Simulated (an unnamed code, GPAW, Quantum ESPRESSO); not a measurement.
# Simulated XPS, UPS and emission spectra of AuCu3, part 8 of 8

Wanted: projected DOS of AuCu3, weighted into photoemission and X-ray emission spectra, at several levels of theory.

unnamed code, Quantum ESPRESSO 7.5 and GPAW 26.7.0; DFT, PBE, plane-wave PAW, default files, scalar-relativistic (the session's first sound run).

So far. Step 5 (Quantum ESPRESSO: self-consistent run): The run ends at a pressure of 4.82 GPa. Step 8 (Quantum ESPRESSO: bands): Of the bands kept, 3 cross the Fermi level on this path.

## 10. GPAW with atomic orbitals

This step: DFT, PBE, PAW datasets of GPAW, numerical atomic orbitals (LCAO), scalar-relativistic (GPAW 26.7.0).

An atomic-orbital basis pays off in large cells; this run shows what it costs in accuracy.

The input, run.py:

```python
import json
import numpy as np
from ase import Atoms
from ase.parallel import paropen
from gpaw import GPAW, PW, FermiDirac, Mixer, MixerDif, setup_paths

atoms = Atoms(['Au', 'Cu', 'Cu', 'Cu'],
              cell=[[3.74, 0.0, 0.0], [0.0, 3.74, 0.0], [0.0, 0.0, 3.74]],
              scaled_positions=[[0.0, 0.0, 0.0], [0.5, 0.5, 0.0], [0.5, 0.0, 0.5], [0.0, 0.5, 0.5]],
              pbc=(True, True, True))
params = dict(mode='lcao',
              xc='PBE',
              kpts={'size': (10, 10, 10), 'gamma': True},
              occupations=FermiDirac(0.05),
              nbands=-12,
              maxiter=200,
              txt='gs.txt',
              basis='dzp',
              h=0.2)
atoms.calc = calc = GPAW(**params)
atoms.get_potential_energy()
ef = calc.get_fermi_level()
nk, ns = len(calc.get_ibz_k_points()), calc.get_number_of_spins()
out = dict(free=atoms.get_potential_energy(force_consistent=True), ef=ef, nel=calc.get_number_of_electrons(), cell=atoms.cell[:], frac=atoms.get_scaled_positions(wrap=False),
           eig=[[calc.get_eigenvalues(k, s) for k in range(nk)] for s in range(ns)], forces=atoms.get_forces(apply_constraint=False))
dense = calc.fixed_density(kpts={'size': (14, 14, 14), 'gamma': True}, txt='dos.txt')
out['eig_dense'] = [[dense.get_eigenvalues(k, s) for k in range(len(dense.get_ibz_k_points()))] for s in range(ns)]
dos = dense.dos(shift_fermi_level=False)
e = ef + np.arange(-30, 12, 0.05)
out['e'], out['dos'] = e - ef, dos.raw_dos(e, width=0.1)
kpts = [[0.0, 0.0, 0.0], [0.0, 0.033333, 0.0], [0.0, 0.066667, 0.0], [0.0, 0.1, 0.0], ..., [0.5, 0.5, 0.0]]  # list cut here
bands = calc.fixed_density(kpts=kpts, symmetry='off', txt='bands.txt')
out['band_e'] = [[bands.get_eigenvalues(k, s) for k in range(len(kpts))] for s in range(ns)]
with paropen('out.json', 'w') as f:
    json.dump(out, f, default=lambda a: a.tolist())
```

Started as:

```console
OMP_NUM_THREADS=1 mpirun -n 4 gpaw python run.py > run.log
```

Numbers of over 12 decimals in the logs are rounded to 6 here.

The log of the run:

```text
__  _  _
 | _ |_)|_||  |
 |__||  | ||/\| - 26.7.0

units:  Angstrom and eV
cores:  4
OpenMP: True

Versions:

Paths:

Git-hashes:

OMP_NUM_THREADS: 1

Environment variables:
  GPAW_CPUPY:          False
  GPAW_DEBUG:          False
  GPAW_MPI_BACKEND:    cgpaw
  GPAW_MPI_OPTIONS:    None
  GPAW_NO_C_EXTENSION: False
  GPAW_NO_GPU_MPI:     False
  GPAW_TRACE:          False
  GPAW_USE_GPUS:       False

Input parameters:
  mode=LCAO(),
  basis={'default': 'dzp'},
  h=0.2,
  kpts=MonkhorstPack(size=(10, 10, 10), gamma=True),
  maxiter=200,
  nbands=-12,
  occupations=Occupations(name='fermi-dirac', width=0.05, fixmagmom=False),
  xc=XC(name='PBE')
   .--------.
  /|        |
 * |        |
 |Cu        |
 | |        |
 | .-Cu-----.
 |/    Cu  /
 Au-------*

Atoms  # Å, Bohr magnetons
|   | symbol |        x |        y |        z |    initial magnetic moments |
|---|--------|----------|----------|----------|-----------------------------|
| 0 |     Au | 0.000000 | 0.000000 | 0.000000 | ( 0.0000,  0.0000,  0.0000) |
| 1 |     Cu | 1.870000 | 1.870000 | 0.000000 | ( 0.0000,  0.0000,  0.0000) |
| 2 |     Cu | 1.870000 | 0.000000 | 1.870000 | ( 0.0000,  0.0000,  0.0000) |
| 3 |     Cu | 0.000000 | 1.870000 | 1.870000 | ( 0.0000,  0.0000,  0.0000) |

Unit cell  # Å
| periodic |        x |        y |        z |  lengths |    angles |
|----------|----------|----------|----------|----------|-----------|
|      yes | 3.740000 | 0.000000 | 0.000000 | 3.740000 | 90.000000 |
|      yes | 0.000000 | 3.740000 | 0.000000 | 3.740000 | 90.000000 |
|      yes | 0.000000 | 0.000000 | 3.740000 | 3.740000 | 90.000000 |

Number of symmetries: 48
Symmetry operations  # r_c * U_cc + t_c -> r_c
|    | kind |            matrix            |
|----|------|------------------------------|
|  0 |  E   |  1, 0, 0,  0, 1, 0,  0, 0, 1 |
|  1 |  σ   |  1, 0, 0,  0, 1, 0,  0, 0,-1 |
|  2 |  σ   |  1, 0, 0,  0, 0, 1,  0, 1, 0 |
|  3 |  C4  |  1, 0, 0,  0, 0, 1,  0,-1, 0 |
|  4 |  C4  |  1, 0, 0,  0, 0,-1,  0, 1, 0 |
|  5 |  σ   |  1, 0, 0,  0, 0,-1,  0,-1, 0 |
|  6 |  σ   |  1, 0, 0,  0,-1, 0,  0, 0, 1 |
|  7 |  C2  |  1, 0, 0,  0,-1, 0,  0, 0,-1 |
|  8 |  σ   |  0, 1, 0,  1, 0, 0,  0, 0, 1 |
|  9 |  C2  |  0, 1, 0,  1, 0, 0,  0, 0,-1 |
| 10 |  C3  |  0, 1, 0,  0, 0, 1,  1, 0, 0 |
| 11 |  S6  |  0, 1, 0,  0, 0, 1, -1, 0, 0 |
| 12 |  S6  |  0, 1, 0,  0, 0,-1,  1, 0, 0 |
| 13 |  C3  |  0, 1, 0,  0, 0,-1, -1, 0, 0 |
| 14 |  C4  |  0, 1, 0, -1, 0, 0,  0, 0, 1 |
| 15 |  S4  |  0, 1, 0, -1, 0, 0,  0, 0,-1 |
| 16 |  C3  |  0, 0, 1,  1, 0, 0,  0, 1, 0 |
| 17 |  S6  |  0, 0, 1,  1, 0, 0,  0,-1, 0 |
| 18 |  σ   |  0, 0, 1,  0, 1, 0,  1, 0, 0 |
| 19 |  C4  |  0, 0, 1,  0, 1, 0, -1, 0, 0 |
| 20 |  C2  |  0, 0, 1,  0,-1, 0,  1, 0, 0 |
| 21 |  S4  |  0, 0, 1,  0,-1, 0, -1, 0, 0 |
| 22 |  S6  |  0, 0, 1, -1, 0, 0,  0, 1, 0 |
| 23 |  C3  |  0, 0, 1, -1, 0, 0,  0,-1, 0 |
| 24 |  S6  |  0, 0,-1,  1, 0, 0,  0, 1, 0 |
| 25 |  C3  |  0, 0,-1,  1, 0, 0,  0,-1, 0 |
| 26 |  C4  |  0, 0,-1,  0, 1, 0,  1, 0, 0 |
| 27 |  σ   |  0, 0,-1,  0, 1, 0, -1, 0, 0 |
| 28 |  S4  |  0, 0,-1,  0,-1, 0,  1, 0, 0 |
| 29 |  C2  |  0, 0,-1,  0,-1, 0, -1, 0, 0 |
| 30 |  C3  |  0, 0,-1, -1, 0, 0,  0, 1, 0 |
| 31 |  S6  |  0, 0,-1, -1, 0, 0,  0,-1, 0 |
| 32 |  C4  |  0,-1, 0,  1, 0, 0,  0, 0, 1 |
| 33 |  S4  |  0,-1, 0,  1, 0, 0,  0, 0,-1 |
| 34 |  S6  |  0,-1, 0,  0, 0, 1,  1, 0, 0 |
| 35 |  C3  |  0,-1, 0,  0, 0, 1, -1, 0, 0 |
| 36 |  C3  |  0,-1, 0,  0, 0,-1,  1, 0, 0 |
| 37 |  S6  |  0,-1, 0,  0, 0,-1, -1, 0, 0 |
| 38 |  σ   |  0,-1, 0, -1, 0, 0,  0, 0, 1 |
| 39 |  C2  |  0,-1, 0, -1, 0, 0,  0, 0,-1 |
| 40 |  σ   | -1, 0, 0,  0, 1, 0,  0, 0, 1 |
| 41 |  C2  | -1, 0, 0,  0, 1, 0,  0, 0,-1 |
| 42 |  C2  | -1, 0, 0,  0, 0, 1,  0, 1, 0 |
| 43 |  S4  | -1, 0, 0,  0, 0, 1,  0,-1, 0 |
| 44 |  S4  | -1, 0, 0,  0, 0,-1,  0, 1, 0 |
| 45 |  C2  | -1, 0, 0,  0, 0,-1,  0,-1, 0 |
| 46 |  C2  | -1, 0, 0,  0,-1, 0,  0, 0, 1 |
| 47 |  i   | -1, 0, 0,  0,-1, 0,  0, 0,-1 |

BZ-sampling:
  Number of BZ points: 1000
  Number of IBZ points: 56

  Monkhorst-Pack size: [10, 10, 10]
  Monkhorst-Pack shift: [0.05, 0.05, 0.05]

K-points  # in reciprocal-cell coordinates
|     |                                coordinates |     weight |
|-----|--------------------------------------------|------------|
|   0 | (  0.00000000,   0.00000000,   0.00000000) | 0.00100000 |
|   1 | (  0.10000000,   0.00000000,   0.00000000) | 0.00600000 |
|   2 | (  0.10000000,   0.10000000,   0.00000000) | 0.01200000 |
|   3 | (  0.10000000,   0.10000000,   0.10000000) | 0.00800000 |
|   4 | (  0.20000000,   0.00000000,   0.00000000) | 0.00600000 |
|   5 | (  0.20000000,   0.10000000,   0.00000000) | 0.02400000 |
|   6 | (  0.20000000,   0.10000000,   0.10000000) | 0.02400000 |
|   7 | (  0.20000000,   0.20000000,   0.00000000) | 0.01200000 |
|   8 | (  0.20000000,   0.20000000,   0.10000000) | 0.02400000 |
|   9 | (  0.20000000,   0.20000000,   0.20000000) | 0.00800000 |
| ... |                                            |            |
|  55 | (  0.50000000,   0.50000000,   0.50000000) | 0.00100000 |

basis functions: 60
Spin-components: 1 (collinear spins)
Bands:           34
Projectors:      24
Spin-degeneracy: 2
Datatype:        <class 'complex'>

  Storage: CPU
  Wave functions: 1_827_840 bytes (456_960 per core)

Parallelization:
  kpt:    4
  domain: 1
  band:   1

Density:
  Valence electrons: 44.0
  Components: 1
  Grid points: [20 20 20]
  Charge: 0.0  # |e|

Potential:
  Grid points: [20 20 20]

species:
  Au:
    name:    Gold
    Z:       79.0
    valence: 11
    core:    68
    charge:  0.0  # [|e|]
    file:    Au.PBE.gz
    compensation charges:
      type: gauss
      rc: 0.42  # [Å]
      lmax: 2
    cutoffs:
      filter: 2.33  # [Å]
      core: 2.81  # [Å]
    projectors
    | kind |    occ | energy [eV] | rcut [Å] |
    |------|--------|-------------|----------|
    |   6s |  1.000 |      -5.728 |    1.323 |
    |   6p |  0.000 |      -0.775 |    1.323 |
    |   5d | 10.000 |      -6.891 |    1.323 |
    |    s |        |      21.484 |    1.323 |
    |    p |        |      26.436 |    1.323 |
    |    d |        |      20.321 |    1.323 |

    LCAO basis set for Au:
      Name: dzp
      File: Au.dzp.basis.gz
      Number of radial functions: 5
      Number of spherical harmonics: 15
        l=0, rc=8.5938 Bohr: 6s-sz confined orbital
        l=2, rc=5.9219 Bohr: 5d-sz confined orbital
        l=0, rc=4.9844 Bohr: 6s-dz split-valence wave
        l=2, rc=3.5156 Bohr: 5d-dz split-valence wave
        l=1, rc=8.5938 Bohr: p-type Gaussian polarization
[...]
| 33 |  S4  |  0,-1, 0,  1, 0, 0,  0, 0,-1 |
| 34 |  S6  |  0,-1, 0,  0, 0, 1,  1, 0, 0 |
| 35 |  C3  |  0,-1, 0,  0, 0, 1, -1, 0, 0 |
| 36 |  C3  |  0,-1, 0,  0, 0,-1,  1, 0, 0 |
| 37 |  S6  |  0,-1, 0,  0, 0,-1, -1, 0, 0 |
| 38 |  σ   |  0,-1, 0, -1, 0, 0,  0, 0, 1 |
| 39 |  C2  |  0,-1, 0, -1, 0, 0,  0, 0,-1 |
| 40 |  σ   | -1, 0, 0,  0, 1, 0,  0, 0, 1 |
| 41 |  C2  | -1, 0, 0,  0, 1, 0,  0, 0,-1 |
| 42 |  C2  | -1, 0, 0,  0, 0, 1,  0, 1, 0 |
| 43 |  S4  | -1, 0, 0,  0, 0, 1,  0,-1, 0 |
| 44 |  S4  | -1, 0, 0,  0, 0,-1,  0, 1, 0 |
| 45 |  C2  | -1, 0, 0,  0, 0,-1,  0,-1, 0 |
| 46 |  C2  | -1, 0, 0,  0,-1, 0,  0, 0, 1 |
| 47 |  i   | -1, 0, 0,  0,-1, 0,  0, 0,-1 |

BZ-sampling:
  Number of BZ points: 1000
  Number of IBZ points: 56

  Monkhorst-Pack size: [10, 10, 10]
  Monkhorst-Pack shift: [0.05, 0.05, 0.05]

K-points  # in reciprocal-cell coordinates
|     |                                coordinates |     weight |
|-----|--------------------------------------------|------------|
|   0 | (  0.00000000,   0.00000000,   0.00000000) | 0.00100000 |
|   1 | (  0.10000000,   0.00000000,   0.00000000) | 0.00600000 |
|   2 | (  0.10000000,   0.10000000,   0.00000000) | 0.01200000 |
|   3 | (  0.10000000,   0.10000000,   0.10000000) | 0.00800000 |
|   4 | (  0.20000000,   0.00000000,   0.00000000) | 0.00600000 |
|   5 | (  0.20000000,   0.10000000,   0.00000000) | 0.02400000 |
|   6 | (  0.20000000,   0.10000000,   0.10000000) | 0.02400000 |
|   7 | (  0.20000000,   0.20000000,   0.00000000) | 0.01200000 |
|   8 | (  0.20000000,   0.20000000,   0.10000000) | 0.02400000 |
|   9 | (  0.20000000,   0.20000000,   0.20000000) | 0.00800000 |
| ... |                                            |            |
|  55 | (  0.50000000,   0.50000000,   0.50000000) | 0.00100000 |

basis functions: 60
Spin-components: 1 (collinear spins)
Bands:           34
Projectors:      24
Spin-degeneracy: 2
Datatype:        <class 'complex'>

  Storage: CPU
  Wave functions: 1_827_840 bytes (456_960 per core)

Parallelization:
  kpt:    4
  domain: 1
  band:   1

Density:
  Valence electrons: 44.0
  Components: 1
  Grid points: [20 20 20]
  Charge: 0.0  # |e|

Potential:
  Grid points: [20 20 20]

species:
  Au:
    name:    Gold
    Z:       79.0
    valence: 11
    core:    68
    charge:  0.0  # [|e|]
    file:    Au.PBE.gz
    compensation charges:
      type: gauss
      rc: 0.42  # [Å]
      lmax: 2
    cutoffs:
      filter: 2.33  # [Å]
      core: 2.81  # [Å]
    projectors
    | kind |    occ | energy [eV] | rcut [Å] |
    |------|--------|-------------|----------|
    |   6s |  1.000 |      -5.728 |    1.323 |
    |   6p |  0.000 |      -0.775 |    1.323 |
    |   5d | 10.000 |      -6.891 |    1.323 |
    |    s |        |      21.484 |    1.323 |
    |    p |        |      26.436 |    1.323 |
    |    d |        |      20.321 |    1.323 |

    LCAO basis set for Au:
      Name: dzp
      File: Au.dzp.basis.gz
      Number of radial functions: 5
      Number of spherical harmonics: 15
        l=0, rc=8.5938 Bohr: 6s-sz confined orbital
        l=2, rc=5.9219 Bohr: 5d-sz confined orbital
        l=0, rc=4.9844 Bohr: 6s-dz split-valence wave
        l=2, rc=3.5156 Bohr: 5d-dz split-valence wave
        l=1, rc=8.5938 Bohr: p-type Gaussian polarization
      Number of RI-basis functions 0

  Cu:
    name:    Copper
    Z:       29.0
    valence: 11
    core:    18
    charge:  0.0  # [|e|]
    file:    Cu.PBE.gz
    compensation charges:
      type: gauss
      rc: 0.33  # [Å]
      lmax: 2
    cutoffs:
      filter: 2.06  # [Å]
      core: 2.43  # [Å]
    projectors
    | kind |    occ | energy [eV] | rcut [Å] |
    |------|--------|-------------|----------|
    |   4s |  1.000 |      -4.609 |    1.164 |
    |   4p |  0.000 |      -0.698 |    1.164 |
    |   3d | 10.000 |      -5.039 |    1.058 |
    |    s |        |      22.603 |    1.164 |
    |    p |        |      26.513 |    1.164 |
    |    d |        |      22.172 |    1.058 |

    LCAO basis set for Cu:
      Name: dzp
      File: Cu.dzp.basis.gz
      Number of radial functions: 5
      Number of spherical harmonics: 15
        l=0, rc=8.9688 Bohr: 4s-sz confined orbital
        l=2, rc=5.1719 Bohr: 3d-sz confined orbital
        l=0, rc=5.3281 Bohr: 4s-dz split-valence wave
        l=2, rc=3.1406 Bohr: 3d-dz split-valence wave
        l=1, rc=8.9688 Bohr: p-type Gaussian polarization
      Number of RI-basis functions 0

Reference energy: -651662.626633  # eV

eigensolver:
  <gpaw.new.lcao.eigensolver.LCAOEigensolver object at 0xa3a19b481a0>
density mixing:
  MSR1-Mixer
  Pratt-step length: 0.05
  Maximum mixing coefficient: 0.75
  Old densities: 10
  SVD Regularization: 0.005
  Good broyden scale: 1.0
  Trust region scale: 1.0
  Backstep threshold: 4.0
  History deletion threshold: 6.0
  Fourier metric: weight=20.0, sigma=0.015

occupation numbers:
  Fermi-Dirac:
    width: 0.0500  # eV

FastPoissonSolver using
    Stencil: 6*3+1=19 point O(h^6) finite-difference Laplacian
    FFT axes: [np.int64(0), np.int64(1), np.int64(2)]
    FST axes: []

xc functional:
  name: PBE with 2 nearest neighbor stencil
interpolation: tri-quintic # 5. degree polynomial

convergence criteria:
- Maximum [total energy] change in last 3 cyles: 0.0005 eV / valence electron
- Maximum integral of absolute [dens]ity change: 0.0001 electrons / valence electron
- Maximum integral of absolute [eigenst]ate change: 4e-08 eV^2 / valence electron
maximum number of iterations: 200

SCF iterations
|iter     |      energy | eigst |  dens |
|---------|-------------|-------|-------|
|iter:   1|  -17.105145 |      c|       |
|iter:   2|  -16.035142 |      c| -0.91 |
|iter:   3|  -13.436022 |      c| -0.98 |
|iter:   4|  -13.354634 |      c| -1.74 |
|iter:   5|  -13.333990 |      c| -2.14 |
|iter:   6|  -13.324053 |      c| -2.37 |
|iter:   7|  -13.324005c|      c| -3.18 |
|iter:   8|  -13.324006c|      c| -3.59 |
|iter:   9|  -13.324006c|      c| -4.52c|

Converged in 9 steps
Energy contributions relative to reference atoms: (reference = -651662.626633)

Energy contributions:
  Kinetic:         -61.179694
  Coulomb:          52.720195
  Zero:              0.237197
  External:          0.000000
  Xc:               -5.098095
  Entropy:          -0.007218
  Spinorbit:         0.000000
  ----------------------------
  Free energy:     -13.327615
  Extrapolated:    -13.324006

dipole moment: (-21.195037, -21.195037, -21.195037)  # |e|*Ang

Fermi level: 8.989
Eigenvalues  # (at kpt = [0.000, 0.000, 0.000])
| band index |      eig [eV] | occ [0-2] |
|------------|---------------|-----------|
|          0 |        -0.835 |     2.000 |
|        ... |               |           |
|         13 |         7.210 |     2.000 |
|         14 |         7.210 |     2.000 |
|         15 |         7.332 |     2.000 |
|         16 |         7.332 |     2.000 |
|         17 |         7.332 |     2.000 |
|         18 |         7.456 |     2.000 |
|         19 |         7.456 |     2.000 |
|         20 |         7.456 |     2.000 |
|         21 |        11.575 |     0.000 |
|         22 |        11.575 |     0.000 |
|         23 |        11.575 |     0.000 |
|         24 |        15.032 |     0.000 |
|         25 |        16.522 |     0.000 |
|         26 |        16.522 |     0.000 |
|         27 |        22.698 |     0.000 |
|         28 |        22.698 |     0.000 |
|        ... |               |           |
|         33 |        27.302 |     0.000 |

No gap
No difference between direct/indirect transitions

Forces  # eV/Ang
|       x |       y |       z |
|---------|---------|---------|
| 0.00000 | 0.00000 | 0.00000 |  # Au   0
| 0.00000 | 0.00000 | 0.00000 |  # Cu   1
| 0.00000 | 0.00000 | 0.00000 |  # Cu   2
| 0.00000 | 0.00000 | 0.00000 |  # Cu   3

```

This step gave:

```
free energy            : -13.33 eV
Fermi energy           : 8.989 eV
DOS at the Fermi level : 0.935 states/eV/cell
```

The electronic bands at the labelled points (eV, zero at the Fermi level; # counts the bands kept):

```
          point    #19    #20    #21    #22    #23    #24   #25    #26
              Γ  -1.53  -1.53  -1.53   2.59   2.59   2.59  6.04   7.53
0.47 of the way  -1.87  -1.66  -1.53  -1.28   3.58   3.58  6.79   7.41
              X  -2.14  -2.05  -1.66  -1.53   6.81   6.81  7.19   7.23
0.47 of the way  -1.91  -1.88  -1.75  -1.70   2.50   3.02  7.47   7.54
              M  -2.34  -2.27  -0.62  -0.62  -0.54   0.23  8.91  10.04
0.47 of the way  -1.98  -1.96  -1.85  -0.08   0.16   5.04  5.29   7.79
              Γ  -1.53  -1.53  -1.53   2.59   2.59   2.59  6.04   7.53
0.47 of the way  -1.75  -1.70  -1.70   0.95   0.99   0.99  6.67   7.10
              R  -1.75  -1.75   0.23   0.71   0.71   0.71  2.38   4.07
0.47 of the way  -1.83  -1.83  -1.72  -1.64   2.56   2.82  3.54   4.35
              X  -2.14  -2.05  -1.66  -1.53   6.81   6.81  7.19   7.23
      jump to R  -1.75  -1.75   0.23   0.71   0.71   0.71  2.38   4.07
0.47 of the way  -1.96  -1.94  -0.66  -0.66  -0.54  -0.10  5.21   5.51
              M  -2.34  -2.27  -0.62  -0.62  -0.54   0.23  8.91  10.04
```

The DOS has structure finer than the step of the table below, so its rows give means over 0.5 eV, whole bins alone (the curve runs from -10.9 to 7.95 eV). Peaks (eV: height): -6.25: 6.69, -5.45: 12.5, -4.35: 6.26, -3.15: 16.2, -1.85: 19.4.

Table of DOS by E, zero at the Fermi level; means over each step:

```
E (eV)  DOS (states/eV/cell)
 -10.5                     0
 -10.0                0.0122
  -9.5                 0.165
  -9.0                 0.293
  -8.5                 0.412
  -8.0                 0.560
  -7.5                 0.728
  -7.0                 0.848
  -6.5                  3.75
  -6.0                  4.61
  -5.5                  8.78
  -5.0                  2.80
  -4.5                  3.78
  -4.0                  1.68
  -3.5                  9.55
  -3.0                  14.1
  -2.5                  12.7
  -2.0                  15.1
  -1.5                  5.01
  -1.0                  1.38
  -0.5                  1.05
   0.0                 0.998
   0.5                  1.13
   1.0                 0.946
   1.5                 0.939
   2.0                 0.916
   2.5                 0.749
   3.0                 0.832
   3.5                 0.910
   4.0                 0.890
   4.5                  1.06
   5.0                  1.23
   5.5                  1.01
   6.0                  1.21
   6.5                 0.847
   7.0                  1.29
   7.5                  1.22
```

## 11. Cross-check between programs

Each program ran the same cell and functional with its own potentials and basis. Levels are from each run's zero of energy. The LCAO run uses a double-zeta polarised basis, which isn't converged: its levels can miss those of plane waves by tenths of an eV or more, filled ones included.

```
quantity  unnamed  QE  GPAW  GPAW LCAO
```

## 12. Summary of results

```yaml
least_gap_on_the_mesh_and_the_path: under 0.05 eV or none
strongest_listed_peak_within_13_ev_of_the_zero_at_1486p7_ev: 5.4 eV binding, mostly Au 5d
strongest_listed_peak_within_13_ev_of_the_zero_at_21p2_ev: 5.4 eV binding, mostly Au 5d
au_5d_centre_of_the_filled_part: -4.79 eV (9.7 states an atom)
cu_3d_centre_of_the_filled_part: -2.76 eV (9.8 states an atom)
pbe_7_s_on_4_threads: no clear gap, highest Al Kα peak within 13 eV at 5.4 eV (Au 5d)
spin_orbit_72_s_on_4_threads: no clear gap, highest Al Kα peak within 13 eV at 1.8 eV (Cu 3d)
pbesol_7_s_on_4_threads: no clear gap, highest Al Kα peak within 13 eV at 5.3 eV (Au 5d)
qe: no clear gap, highest Al Kα peak within 13 eV at 1.8 eV (Cu 3d)
```

What this shows: AuCu3 is without a gap at the base level, and its valence spectrum changes with photon energy as the shells' cross sections do. At 21.2 eV the valence spectrum has its highest listed peaks within 10.8 eV at 2.0 eV (Cu 3d) and 5.4 eV (Au 5d). At 1486.7 eV the valence spectrum has its highest listed peaks within 10.8 eV at 2.0 eV (Cu 3d) and 5.4 eV (Au 5d). The shell named is the one with most of the intensity, cross sections included, not always the one with most states there. At 21.2 eV the area is led by Au 5d (57 %), at 9251.7 eV by Au 5d (83 %). These are Kohn–Sham levels; self-energy shifts and satellites are missing. Semilocal functionals underbind filled localised shells, so the Au 5d peak should lie deeper in a measurement, and spin–orbit coupling splits d and f lines of heavy atoms. Each run has its own recipe for the spectra (widths, photon energies, in some runs the light), so peak heights and places can differ between runs for that reason too.

[Logs are printed without paths, hosts, clocks, repeated set-up lines and the standing remarks that a program may print on its own settings, such as how far it seeks lower states.]

[Hosts, paths, dates, database ids (printed as entryN), source tags and the programs' standing remarks are cut or masked in the printed files.]

[Maps of the electrostatic potential energy from the unnamed code leave out the sawtooth potential of an applied field or a dipole correction, so their vacuum need not be flat; work functions include it.]

[Peak lists hold at most the 14 tallest peaks of each spectrum; further lines can be left out.]
